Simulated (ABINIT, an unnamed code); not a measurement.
An input for ABINIT 10.8.3 (CaF2 (Fluorite)):

```
acell 3*1.0 Angstrom
rprim 
  -0.000000000000 2.731000000000 2.731000000000
  2.731000000000 0.000000000000 2.731000000000
  2.731000000000 2.731000000000 -0.000000000000
ntypat 2
znucl 20 9
natom 3
typat 1 2 2
xred 
  0.000000000000 0.000000000000 0.000000000000
  0.250000000000 0.250000000000 0.250000000000
  0.750000000000 0.750000000000 0.750000000000
pp_dirpath "pseudos"
pseudos "Ca.upf, F.upf"
ecut 36
ngkpt 6 6 6
nshiftk 1
shiftk 0 0 0
kptopt 1
chksymbreak 0
istwfk *1
occopt 1
irdwfk 1
optdriver 4
nband 161
gwcalctyp 2
ecutsigx 36
symsigma 1
nkptgw 2
kptgw 
  0.5000000000 0.5000000000 0.0000000000
  0.0000000000 0.0000000000 0.0000000000
bdgw 
  10 14
  10 15
ecuteps 7.8
irdscr 1
indata_prefix "in"
outdata_prefix "out"
tmpdata_prefix "tmp"
```

```sh
OMP_NUM_THREADS=1 mpirun -n 4 abinit run.abi > log
```

Question: Estimate wall time and host memory on 4 MPI ranks of Intel Xeon Platinum 8259CL at 2.50GHz (Skylake/Cascade Lake), shared host.

It took 54 s; on shared hardware allow 27 s to 1.8 min. Peak host memory was 2.6 GiB.

[Paths, hosts, dates, memory and timing lines, banners, echoed tables and standing remarks are left out of the program output.]

[Logs are printed without paths, hosts, clocks, repeated set-up lines and the standing remarks that a program may print on its own settings, such as how far it seeks lower states.]

[Runs of the session that timed out or met a known fault of the program may be left out.]

[Hosts, paths, dates, database ids (printed as entryN), source tags and the programs' standing remarks are cut or masked in the printed files.]

[G0W0 gaps are taken among the corrected bands and points alone; a level outside them can change the order at an edge.]

[Where the unnamed code stands beside ABINIT at settings called matched, ABINIT's density can come from a denser mesh and the files from another edition; pairs whose starting gaps differed by over 0.03 eV were left out, so agreement reads better than it is.]
